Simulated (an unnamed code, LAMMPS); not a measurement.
# Amorphous ZrO2 at 4.89 g/cm^3 (84 atoms), relaxed: mesh and functional compared

Which bonds does the relaxation leave, and how do the Kohn-Sham gap, forces and pressure change with k-mesh and functional?

Calculated with the unnamed code: Kohn-Sham DFT, PBE, PAW (set soft_2), plane waves; cutoff 420 eV, Γ point, fermi-dirac smearing of 0.025 eV.

**The cell**

Density at the start: 4.89 g/cm³. The cell holds 84 atoms: 28 Zr and 56 O. Its edges and angles: a = 10.544 Å, b = 10.544 Å, c = 10.544 Å, α = 90.0°, β = 90.0°, γ = 90.0°. 84 atoms (28 Zr, 56 O) placed at random at 4.89 g/cm³, melted at 5000 K for 10 ps at fixed volume with the Morse and Coulomb pair potential with partial charges (Pedone, Malavasi, Menziani, Cormack and Segre, J. Phys. Chem. B 110, 11780 (2006)). Quenched from 5000 K to 300 K at 50 K/ps and fixed volume, held 5 ps, then minimised at fixed cell.

The atoms were relaxed with PBE. The walk converged after 12 steps, with a largest force component of 0.0162 eV/Å; it began at an r.m.s. force component of 0.40 eV/Å. The energy fell by 23.5 meV an atom.

The input of the reference single point:

```yaml
crystal:
  lattice:
    - [10.5436, 0.0, 0.0]
    - [0.0, 10.5436, 0.0]
    - [0.0, 0.0, 10.5436]
  atoms:
    - { symbol: Zr, position: [0.92758, 0.55506, 0.74494] }
    - { symbol: Zr, position: [0.27752, 0.73416, 0.27916] }
    - { symbol: Zr, position: [0.39586, 0.88686, 0.91693] }
    - { symbol: Zr, position: [0.73317, 0.74615, 0.99102] }
    [... 78 atom lines left out ...]
    - { symbol: O, position: [0.87795, 0.3961, 0.85017] }
    - { symbol: O, position: [0.38399, 0.53038, 0.9625] }
kpoints:
  mp_grid: { grid: [1, 1, 1] }
hamiltonian:
  xc: pbe
scf:
  occupations: { method: fermi_dirac, width: 0.025 }
output:
  forces: true
  stress: true
  populations: true
  dos:
    method: { smearing: { sigma: 0.08 } }
    de: 0.05
    projected: { site_lists: { O: [O], Zr: [Zr] } }
  eigenvalues: true
  write_density: true
  write_potential: true
  volumetric_format: npy
```

**Bonds after relaxation**

Bonds by pair of elements; cutoffs follow the first minimum of g(r), held within bounds set by covalent radii, and pairs that aren't listed don't count as bonded:

| pair A-B | cutoff (Å) | bonds | mean length (Å) | spread (Å) | shortest (Å) | B about A | A about B |
| --- | --- | --- | --- | --- | --- | --- | --- |
| O-Zr | 2.82 | 171 | 2.17 | 0.136 | 1.93 | 3.05 | 6.11 |

How many atoms have how many bonded neighbours:

| element | mean | 2 | 3 | 4 | 5 | 6 | 7 |
| --- | --- | --- | --- | --- | --- | --- | --- |
| O | 3.05 | 4 | 45 | 7 | 0 | 0 | 0 |
| Zr | 6.11 | 0 | 0 | 0 | 4 | 17 | 7 |

**Levels of theory**

Single points at the relaxed geometry:

| functional | k-mesh | Kohn-Sham gap (eV) | pressure (GPa) | r.m.s. force component (eV/Å) | SCF cycles | time |
| --- | --- | --- | --- | --- | --- | --- |
| PBE | 1×1×1 | 3.438 | -5.64 | 0.004 | 10 | 27 s |
| PBE | 2×2×2 | 3.386 | -5.65 | 0.016 | 10 | 4.3 min |
| HSE06 | 1×1×1 | 4.918 | -10.69 | 0.106 | 20 | 7.4 min |
| r2SCAN | 1×1×1 | 3.873 | -8.81 | 0.039 | 11 | 69 s |
| PBEsol | 1×1×1 | 3.388 | -10.68 | 0.063 | 11 | 30 s |

The gap is that between the highest filled and lowest empty Kohn-Sham level on the run's k-points. Cutoffs: 420 eV for PBE, HSE06 and PBEsol; 500 eV for r2SCAN. Times come from shared hosts and are rough.

**Findings**

By these cutoffs 80 % of O atoms have 3 and 61 % of Zr atoms have 6 neighbours. The Kohn-Sham gap is 3.44 eV with PBE on the 1×1×1 mesh and 3.39 eV on 2×2×2. On the 1×1×1 mesh HSE06 changes the gap by +1.48 eV against PBE. Carrying that shift over to the 2×2×2 mesh gives 3.39 + 1.48 = 4.87 eV, an estimate that takes the shift to be alike at all k-points. On the reference's mesh the gap changes with r2SCAN by +0.44 eV and PBEsol by -0.05 eV. Against the reference the pressure changes with HSE06 by -5.1 GPa, r2SCAN by -3.2 GPa and PBEsol by -5.0 GPa; a negative change means a smaller volume than PBE would take. The denser mesh moves the energy by -1.0 meV/atom and the pressure by -0.01 GPa.

Limits: All single points share the geometry relaxed with PBE. The density was set when the cell was made, as one point of a scan, and needn't be that of the real material. One sample; tail or defect levels can set the gap of a disordered cell. The quench rate of 50 K/ps is many orders above laboratory rates, so the cell is likely richer in defects and strain than a real sample. The network of bonds at the start is that of the classical potential that made the cell, and needn't be the one that DFT or experiment would give. In some runs the program notes that it cut back its work space to fit the memory limit, the exchange threshold is loose for the stress and the SCF threshold is loose for the stress.

Measured cost of this study's runs, whether or not they are used above (ZrO2, 84 atoms), on shared hosts:

| program | run | level | k-mesh | cutoff | hardware | wall time |
| --- | --- | --- | --- | --- | --- | --- |
| unnamed code | SCF | PBE | 1×1×1 | 420 eV | 4 threads of Arm Neoverse V1 | 22 s |
| unnamed code | relaxation of atoms | PBE | 1×1×1 | 420 eV | 4 threads of Arm Neoverse V1 | 2.4 min |
| unnamed code | SCF and DOS | PBE | 1×1×1 | 420 eV | 4 threads of Arm Neoverse V1 | 27 s |
| unnamed code | SCF and DOS | PBE | 2×2×2 | 420 eV | 4 threads of Arm Neoverse V1 | 4.3 min |
| unnamed code | SCF and DOS | HSE06 | 1×1×1 | 420 eV | 4 threads of Arm Neoverse V1 | 7.4 min |
| unnamed code | SCF and DOS | r2SCAN | 1×1×1 | 500 eV | 4 threads of Arm Neoverse V1 | 69 s |
| unnamed code | SCF and DOS | PBEsol | 1×1×1 | 420 eV | 4 threads of Arm Neoverse V1 | 30 s |

[Logs are printed without paths, hosts, clocks, repeated set-up lines and the standing remarks that a program may print on its own settings, such as how far it seeks lower states.]

[Hosts, paths, dates, database ids (printed as entryN), source tags and the programs' standing remarks are cut or masked in the printed files.]
